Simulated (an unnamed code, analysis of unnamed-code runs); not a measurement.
## SrAl2S4 (Cccm), V_S hop (3.3 Å): attempt frequency at charge 0

Aim: the prefactor of a hop in SrAl2S4 (Cccm) (V_S hop (3.3 Å), charge 0) from the modes of the moving atom at the start and at the top of a path found beforehand. Model: a cell of 56 host atoms with 1 S taken out.

Calculated with the unnamed code; plane-wave PAW DFT, PBEsol; finite-difference force constants of the moving atom alone.

## (1) Starting point

The cell holds 55 atoms: 8 Sr, 16 Al and 31 S. Cell: a = 14.695 Å, b = 11.978 Å, c = 11.937 Å, α = 75.8°, β = 52.2°, γ = 52.0°. It derives from SrAl2S4 (space group Cccm). Nearest the centre at fractional (0.249, 0.751, 0.749): S29 at 1.57 Å, Sr6 at 2.64 Å, Sr2 at 2.64 Å, Al10 at 2.64 Å, Al14 at 2.70 Å, S55 at 3.38 Å, S45 at 3.38 Å, S53 at 3.42 Å.

The cell's shortest repeat is 11.8 Å.

## (2) Vibrations of the moving atom at the start point

Harmonic transition-state theory takes the prefactor from the modes at the minimum and at the top. Only the moving atom is displaced, by 0.02 Å, which takes six displaced runs and a reference; the host's atoms are held.

q0.start.modes/input.yaml

```yaml
crystal:
  lattice:
    - [0.0, 10.36681709, 10.41477452]
    - [5.91708563, 0.0, 10.41477452]
    - [5.91708563, 10.36681709, 0.0]
  atoms:
    - { symbol: Sr, position: [0.37446077, 0.87235386, 0.1267836] }
    - { symbol: Sr, position: [0.37277963, 0.88082491, 0.62611919] }
    - { symbol: Sr, position: [0.87405831, 0.37550315, 0.12516149] }
    - { symbol: Sr, position: [0.87533796, 0.37365365, 0.62540612] }
    - { symbol: Sr, position: [0.12803774, 0.62533852, 0.37362034] }
    - { symbol: Sr, position: [0.11949126, 0.62700644, 0.8797203] }
    - { symbol: Sr, position: [0.62472669, 0.12604062, 0.37438612] }
    - { symbol: Sr, position: [0.62634802, 0.12473489, 0.87443373] }
    - { symbol: Al, position: [0.11976616, 0.88006026, 0.11473449] }
    - { symbol: Al, position: [0.13181389, 0.86772957, 0.61144293] }
    - { symbol: Al, position: [0.61388311, 0.38652766, 0.12734486] }
    - { symbol: Al, position: [0.62139913, 0.37849495, 0.61645791] }
    - { symbol: Al, position: [0.36631247, 0.63433681, 0.40347011] }
    - { symbol: Al, position: [0.38297973, 0.61733775, 0.8750865] }
    - { symbol: Al, position: [0.88433723, 0.1159774, 0.37744529] }
    - { symbol: Al, position: [0.88300471, 0.11693941, 0.87914869] }
    - { symbol: Al, position: [0.36935825, 0.1307467, 0.3694715] }
    - { symbol: Al, position: [0.37104143, 0.12944265, 0.86804298] }
    - { symbol: Al, position: [0.87087839, 0.62935866, 0.36805735] }
    - { symbol: Al, position: [0.86956442, 0.631196, 0.8693338] }
    - { symbol: Al, position: [0.13104459, 0.36844798, 0.13128392] }
    - { symbol: Al, position: [0.12978919, 0.37068481, 0.63231245] }
    - { symbol: Al, position: [0.62929333, 0.86961723, 0.13295132] }
    - { symbol: Al, position: [0.63151142, 0.8688406, 0.63067945] }
    - { symbol: S, position: [0.32509078, 0.67491789, 0.08542498] }
    - { symbol: S, position: [0.82284717, 0.17724114, 0.09097392] }
    - { symbol: S, position: [0.82447009, 0.17553022, 0.58987168] }
    - { symbol: S, position: [0.16851158, 0.83166831, 0.40510396] }
    - { symbol: S, position: [0.17886925, 0.82128581, 0.90124654] }
    - { symbol: S, position: [0.67829151, 0.32188255, 0.4065565] }
    - { symbol: S, position: [0.67492413, 0.32522626, 0.91312341] }
    - { symbol: S, position: [0.34239839, 0.15772235, 0.07296003] }
    - { symbol: S, position: [0.34126041, 0.1595567, 0.57404115] }
    - { symbol: S, position: [0.84083222, 0.6588496, 0.07471999] }
    - { symbol: S, position: [0.84267243, 0.65791042, 0.57252644] }
    - { symbol: S, position: [0.15845933, 0.34179982, 0.42765141] }
    - { symbol: S, position: [0.15935421, 0.340404, 0.92652311] }
    - { symbol: S, position: [0.65946458, 0.8406384, 0.42624231] }
    - { symbol: S, position: [0.6581386, 0.84153017, 0.92795768] }
    - { symbol: S, position: [0.41641411, 0.91758145, 0.3352819] }
    - { symbol: S, position: [0.41823822, 0.91692232, 0.83188954] }
    - { symbol: S, position: [0.9180225, 0.41672409, 0.33256731] }
    - { symbol: S, position: [0.91579684, 0.41946684, 0.83345266] }
    - { symbol: S, position: [0.08378314, 0.08110869, 0.16254687] }
    - { symbol: S, position: [0.08668965, 0.07606655, 0.66489776] }
    - { symbol: S, position: [0.57560187, 0.58718729, 0.18105335] }
    - { symbol: S, position: [0.58225389, 0.5828081, 0.66098414] }
    - { symbol: S, position: [0.08403995, 0.58111892, 0.16661554] }
    - { symbol: S, position: [0.08358019, 0.58253954, 0.66874902] }
    - { symbol: S, position: [0.58276541, 0.08205913, 0.16729423] }
    - { symbol: S, position: [0.58432213, 0.08116393, 0.66670695] }
    - { symbol: S, position: [0.41285566, 0.42545404, 0.34386429] }
    - { symbol: S, position: [0.41692603, 0.4182155, 0.8267167] }
    - { symbol: S, position: [0.9185839, 0.91667387, 0.32836565] }
    - { symbol: S, position: [0.92331796, 0.91333136, 0.8291816] }
  symmetry: { detect: false }
basis:
  ecutwfc: 420
  xc_grid: 2
hamiltonian:
  xc: pbesol
kpoints:
  mp_grid: { grid: [1, 1, 1], shift: [0.25, 0.25, 0.25] }
scf:
  occupations: { method: fixed }
  max_iter: 120
phonons:
  supercell: [1, 1, 1]
  displaced_sites: [28]
  amplitude: 0.02
```

Started as:

```bash
> dft run input.yaml --threads 4 --pin off --max-ram 7536MiB --backend cpu --events-out ev --progress --plain --runs-dir out
```

Numbers of over 12 decimals in the logs are rounded to 6 here.

The log of the run:

```text
[... repeated set-up lines and file paths are left out, and long positions are rounded to six places ...]
Engine: dft, aarch64-unknown-linux-gnu
Pseudopotentials: kind: paw
Pseudopotential: Sr, paw, valence charge 10, recommended cutoff 420 eV (normal), Sr.paw
Pseudopotential: Al, paw, valence charge 3, recommended cutoff 420 eV (normal), Al.paw
Pseudopotential: S, paw, valence charge 6, recommended cutoff 420 eV (normal), S.paw
Functional definition: PBEsol
  exchange = pbesol_x
  correlation = pbesol_c
Crystal: 55 atoms, lattice volume = 1277.713 Å³
Basis set: ecut = 420 eV, 24919 PW (Γ), exchange–correlation on 200×162×160 points (8 copies of the dense FFT grid, shifted against one another)
Bands: 212, of which v1, the nominal top of the filled ones, is band 157 counted from 1 (156 counted from 0)
Symmetry: 1 space group operations
k-points: 1
Non-local potential: Sr, projectors of the file, l = 0: 3, l = 1: 2, l = 2: 2
Non-local potential: Al, projectors of the file, l = 0: 2, l = 1: 2, l = 2: 1
Non-local potential: S, projectors of the file, l = 0: 2, l = 1: 2, l = 2: 2
PAW form: soft (Blöchl's): semilocal exchange-correlation on the pseudo side does not see the compensation charge
PAW frozen core: Sr, regenerated for the run's functional, and the local potential with it (the file was generated under x = pbe(κ = 0.804, μ = 0.219515), c = pbe(β = 0.066725))
PAW frozen core: Al, regenerated for the run's functional, and the local potential with it (the file was generated under x = pbe(κ = 0.804, μ = 0.219515), c = pbe(β = 0.066725))
PAW frozen core: S, regenerated for the run's functional, and the local potential with it (the file was generated under x = pbe(κ = 0.804, μ = 0.219515), c = pbe(β = 0.066725))
PAW one-centre angular grid: Sr, 110 points (default); XC on 64 Gauss nodes
PAW one-centre angular grid: Al, 110 points (default); XC on 64 Gauss nodes
PAW one-centre angular grid: S, 110 points (default); XC on 64 Gauss nodes
Initial density: superposition of atomic densities (neutral atoms: chi_scale 0, normalization atom), corrected by the library's trained network
Initial wavefunctions: pseudopotential atomic-orbital guess
Functional: x = pbesol(κ = 0.804, μ = 0.123457), c = pbesol(β = 0.046)
SCF iter   1: F=—  HF=-63841.371007 eV  |F-HF|=—  |Δ(HF+E_count)|=         —  Δρ=3.74e-3  dr2=2.99e-1  ethr=1.77e-3  ⟨swp⟩=6.0  Hψ=811  notcnv=0  defer=49
preconditioner: auto → Resta (q_TF=auto, 2.159 Å⁻¹)  ε∞=3.5  [insulator: Δε(μ)=2.519 eV  Ē_g=11.450 eV  n_scr=192 (ndim 8)  ℏωp=17.9 eV  f_vac=0.037  ε∞_Penn≈3.5]
SCF iter   2: F=—  HF=-63841.311331 eV  |F-HF|=—  |Δ(HF+E_count)|=   5.97e-2  Δρ=1.51e-3  dr2=4.55e-2  ethr=9.53e-5  ⟨swp⟩=3.0  Hψ=341  notcnv=0  defer=53
SCF iter   3: F=—  HF=-63841.306010 eV  |F-HF|=—  |Δ(HF+E_count)|=   5.32e-3  Δρ=4.15e-4  dr2=2.79e-3  ethr=1.45e-5  ⟨swp⟩=4.0  Hψ=265  notcnv=0  defer=53
SCF iter   4: F=—  HF=-63841.306383 eV  |F-HF|=—  |Δ(HF+E_count)|=   3.73e-4  Δρ=7.01e-5  dr2=9.50e-5  ethr=8.88e-7  ⟨swp⟩=3.0  Hψ=288  notcnv=0  defer=53
SCF iter   5: F=—  HF=-63841.306407 eV  |F-HF|=—  |Δ(HF+E_count)|=   2.45e-5  Δρ=2.45e-5  dr2=1.88e-5  ethr=3.02e-8  ⟨swp⟩=2.0  Hψ=312  notcnv=0  defer=53
SCF iter   6: F=—  HF=-63841.307436 eV  |F-HF|=—  |Δ(HF+E_count)|=   1.03e-3  Δρ=7.45e-6  dr2=1.73e-6  ethr=5.99e-9  ⟨swp⟩=2.0  Hψ=313  notcnv=0  defer=53
SCF iter   7: F=—  HF=-63841.307439 eV  |F-HF|=—  |Δ(HF+E_count)|=   2.76e-6  Δρ=3.02e-6  dr2=2.85e-7  ethr=5.50e-10  ⟨swp⟩=2.0  Hψ=314  notcnv=0  defer=53
SCF iter   8: F=—  HF=-63841.307439 eV  |F-HF|=—  |Δ(HF+E_count)|=   4.52e-7  Δρ=1.15e-6  dr2=4.79e-8  ethr=9.07e-11  ⟨swp⟩=2.0  Hψ=310  notcnv=0  defer=53
SCF iter   9: F=—  HF=-63841.307439 eV  |F-HF|=—  |Δ(HF+E_count)|=   5.69e-8  Δρ=3.54e-7  dr2=3.49e-9  ethr=1.53e-11  ⟨swp⟩=2.0  Hψ=259  notcnv=0  defer=53
SCF iter  10: F=-63841.307439 eV  HF=-63841.307439 eV  |F-HF|=4.07e-10  |Δ(HF+E_count)|=   6.10e-9  Δρ=1.24e-7  dr2=3.82e-10  ethr=1.00e-12  ⟨swp⟩=22.0  Hψ=1854  notcnv=0
SCF 1 converged in 10 iterations: F = -63841.307439 eV  dr2 = 3.82e-10
  greatest PAW one-centre occupation: 0.986 electrons in one spin orbital (limit 2), on the Sr atom at site 5 (counted from 0), in its partial waves of l = 0
Initial density: handed on by an earlier stage of this run
Initial wavefunctions: those handed on with the density
[...]
eigensolver tolerance schedule calibrated: the retry pair's looser diagonalisation under-reported the residual by θ = 0.53 (0.12/decade); [...]
[...]
SCF 2 converged in 8 iterations: F = -63841.305581 eV  dr2 = 5.64e-11
[...]
SCF 3 converged in 5 iterations: F = -63841.305956 eV  dr2 = 2.90e-11
[...]
eigensolver tolerance schedule calibrated: the retry pair's looser diagonalisation under-reported the residual by θ = 0.56 (0.13/decade); [...]
[...]
SCF 4 converged in 8 iterations: F = -63841.305068 eV  dr2 = 7.79e-11
[...]
SCF 5 converged in 5 iterations: F = -63841.305077 eV  dr2 = 2.90e-11
[...]
SCF iter   5: F=—  HF=-63841.306616 eV  |F-HF|=—  |Δ(HF+E_count)|=   6.25e-8  Δρ=9.40e-7  dr2=2.10e-8  ethr=6.17e-11  ⟨swp⟩=2.0  Hψ=242  notcnv=0  defer=47
SCF iter   6: F=—  HF=-63841.306616 eV  |F-HF|=—  |Δ(HF+E_count)|=   8.62e-9  Δρ=2.57e-7  dr2=1.45e-9  ethr=6.68e-12  ⟨swp⟩=2.0  Hψ=310  notcnv=0  defer=47
SCF iter   7: F=—  HF=-63841.306616 eV  |F-HF|=—  |Δ(HF+E_count)|=   1.61e-9  Δρ=9.59e-8  dr2=2.51e-10  ethr=1.00e-12  ⟨swp⟩=2.0  Hψ=310  notcnv=0  defer=47
SCF iter   8: F=-63841.306616 eV  HF=-63841.306616 eV  |F-HF|=2.91e-11  |Δ(HF+E_count)|=  2.33e-10  Δρ=2.72e-8  dr2=2.12e-11  ethr=1.00e-12  ⟨swp⟩=4.0  Hψ=687  notcnv=0
SCF 6 converged in 8 iterations: F = -63841.306616 eV  dr2 = 2.12e-11
iter 1 solved again at ethr=4.82e-10 eV; its pass at ethr=3.10e-3 eV (dr2=1.51e-6 eV) is discarded
SCF iter   1: F=—  HF=-63841.306657 eV  |F-HF|=—  |Δ(HF+E_count)|=         —  Δρ=9.57e-6  dr2=7.46e-7  ethr=4.82e-10  ⟨swp⟩=3.0  Hψ=744  notcnv=0  defer=47
SCF iter   2: F=—  HF=-63841.306628 eV  |F-HF|=—  |Δ(HF+E_count)|=   2.83e-5  Δρ=4.79e-6  dr2=1.47e-7  ethr=2.38e-10  ⟨swp⟩=2.0  Hψ=268  notcnv=0  defer=47
SCF iter   3: F=—  HF=-63841.306628 eV  |F-HF|=—  |Δ(HF+E_count)|=   1.79e-8  Δρ=7.69e-7  dr2=5.22e-9  ethr=4.68e-11  ⟨swp⟩=2.0  Hψ=278  notcnv=0  defer=47
SCF iter   4: F=—  HF=-63841.306628 eV  |F-HF|=—  |Δ(HF+E_count)|=  7.93e-10  Δρ=1.46e-7  dr2=3.59e-10  ethr=1.66e-12  ⟨swp⟩=2.0  Hψ=314  notcnv=0  defer=47
SCF iter   5: F=-63841.306628 eV  HF=-63841.306628 eV  |F-HF|=1.46e-11  |Δ(HF+E_count)|=  1.60e-10  Δρ=4.65e-8  dr2=4.23e-11  ethr=1.00e-12  ⟨swp⟩=5.0  Hψ=688  notcnv=0
SCF 7 converged in 5 iterations: F = -63841.306628 eV  dr2 = 4.23e-11
SCF converged after 10 iterations
Free energy (F): -63841.307439 eV
Harris-Foulkes:  -63841.307439 eV  (|F-HF|=4.07e-10)
Internal energy: -63841.307439 eV  (E = F + TS)
E sigma→0 (E₀):  -63841.307439 eV
Fermi energy:    5.258856 eV
--- Per-component energies (eV) ---
  E_band       = -1021.134584
  E_kinetic    = 5668.658356
  E_local      = -10405.860473  (includes V_loc(G=0)·N_el)
  E_nonlocal   = 2673.419813
  E_hartree    = 3039.915781
  E_xc         = -5001.300350
  E_vxc        = -4490.365184  (∫ρ·V_xc dr)
  E_paw        = -46542.759743  (= ΣΔE_a)
  E_vpaw       = -546.818775  (= ΣTr[D̂ρ^β])
  E_aug_tail   = -0.000000  (compensation charges beyond the density's cutoff)
  E_ewald      = -13276.682255
  E_core_change = 3.301432  (= ΣΔE_core)
  E_smearing   = -0.000000  (= −TS)
  E_closure    = -0.000000  (closes the sum)
  Σ components = -63841.307439   (vs F -63841.307439, Δ=0.00e0)
--- Forces (eV/Å), atoms counted from 1 ---
  atom   1  Sr     0.00373227    -0.00237857    -0.00081299
  atom   2  Sr    -0.00369765    -0.00267538     0.00211412
  [... 3 atoms left out ...]
  atom   6  Sr    -0.00481375    -0.00503849     0.00128905
  [... 3 atoms left out ...]
  atom  10  Al     0.01226295    -0.00546163    -0.00340162
  [... 2 atoms left out ...]
  atom  13  Al    -0.00326662     0.01537106    -0.00391901
  atom  14  Al    -0.00209518     0.00354415    -0.00243973
  [... 14 atoms left out ...]
  atom  29  S     -0.00901007     0.00165551    -0.00029902
  [... 15 atoms left out ...]
  atom  45  S      0.00287003    -0.00714504    -0.00034141
  [... 1 atom left out ...]
  atom  47  S      0.00051336     0.00135503     0.00126469
  [... 5 atoms left out ...]
  atom  53  S      0.00096465     0.00469723    -0.00172695
  [... 1 atom left out ...]
  atom  55  S     -0.00295353    -0.00167412     0.00414947
  max |Σ_I F_I| component: 2.69e-6 eV/Å
--- Band table (eV) ---
  k-point 0: bands = ["-29.3546", "-29.3511", "-29.2679", "-29.2634", [... 204 left out ...] "10.4353", "10.4740", "10.5343", "10.5955"]
--- Phonons: 6 displaced members + reference (amplitude 0.02 Å, Σ member SCF iterations 39) ---
  symmetry images taken by strict's conditions (phonons.symmetry_images: auto; settled by no image being taken that strict refuses)
  force constants formed among 1 of 55 sites (S 28); the other 54 at rest. The modes move the named sites alone.
  the frequencies, the zero-point energy and the sums are of the block with the acoustic sum rule laid on its rows. Row sums over every site: 7.0e-5 eV/Å² at the most
  transpose residual: 1.1e-3 eV/Å²
  largest component of a force at the reference: 9.0e-3 eV/Å on a named site, 1.5e-2 eV/Å on a site at rest
  frequencies among the named sites at Γ of the cell (cm⁻¹): 186.15 263.49 319.03
  unstable modes among the named sites: 0
  frequencies as built, with no sum rule (cm⁻¹): 186.15 263.49 319.03
  zero-point energy: 0.047652 eV/cell   skipped modes (ω ≤ 0): 0
  not written: the harmonic force-constant file, the file of eigenvectors (these modes' are written with the force constants), the density of states and the dispersion, which are of every site
```

The job ended after 2.2 min (4 threads of Arm Neoverse N1, shared host; peak memory 1.8 GiB; 8.6 min of CPU time).

Numbers from this step:

| Quantity | Value |
| --- | --- |
| free energy | -63841.3074 eV |
| frequencies of moving atom | 186.2, 263.5, 319.0 cm⁻¹ (negative: imaginary) |

The three modes are 186, 263 and 319 cm⁻¹: all real, a minimum for this atom with the others held.

(Part 1 of 2 ends here.)

[Logs are printed without paths, hosts, clocks, repeated set-up lines and the standing remarks that a program may print on its own settings, such as how far it seeks lower states.]

[Hosts, paths, dates, database ids (printed as entryN), source tags and the programs' standing remarks are cut or masked in the printed files.]
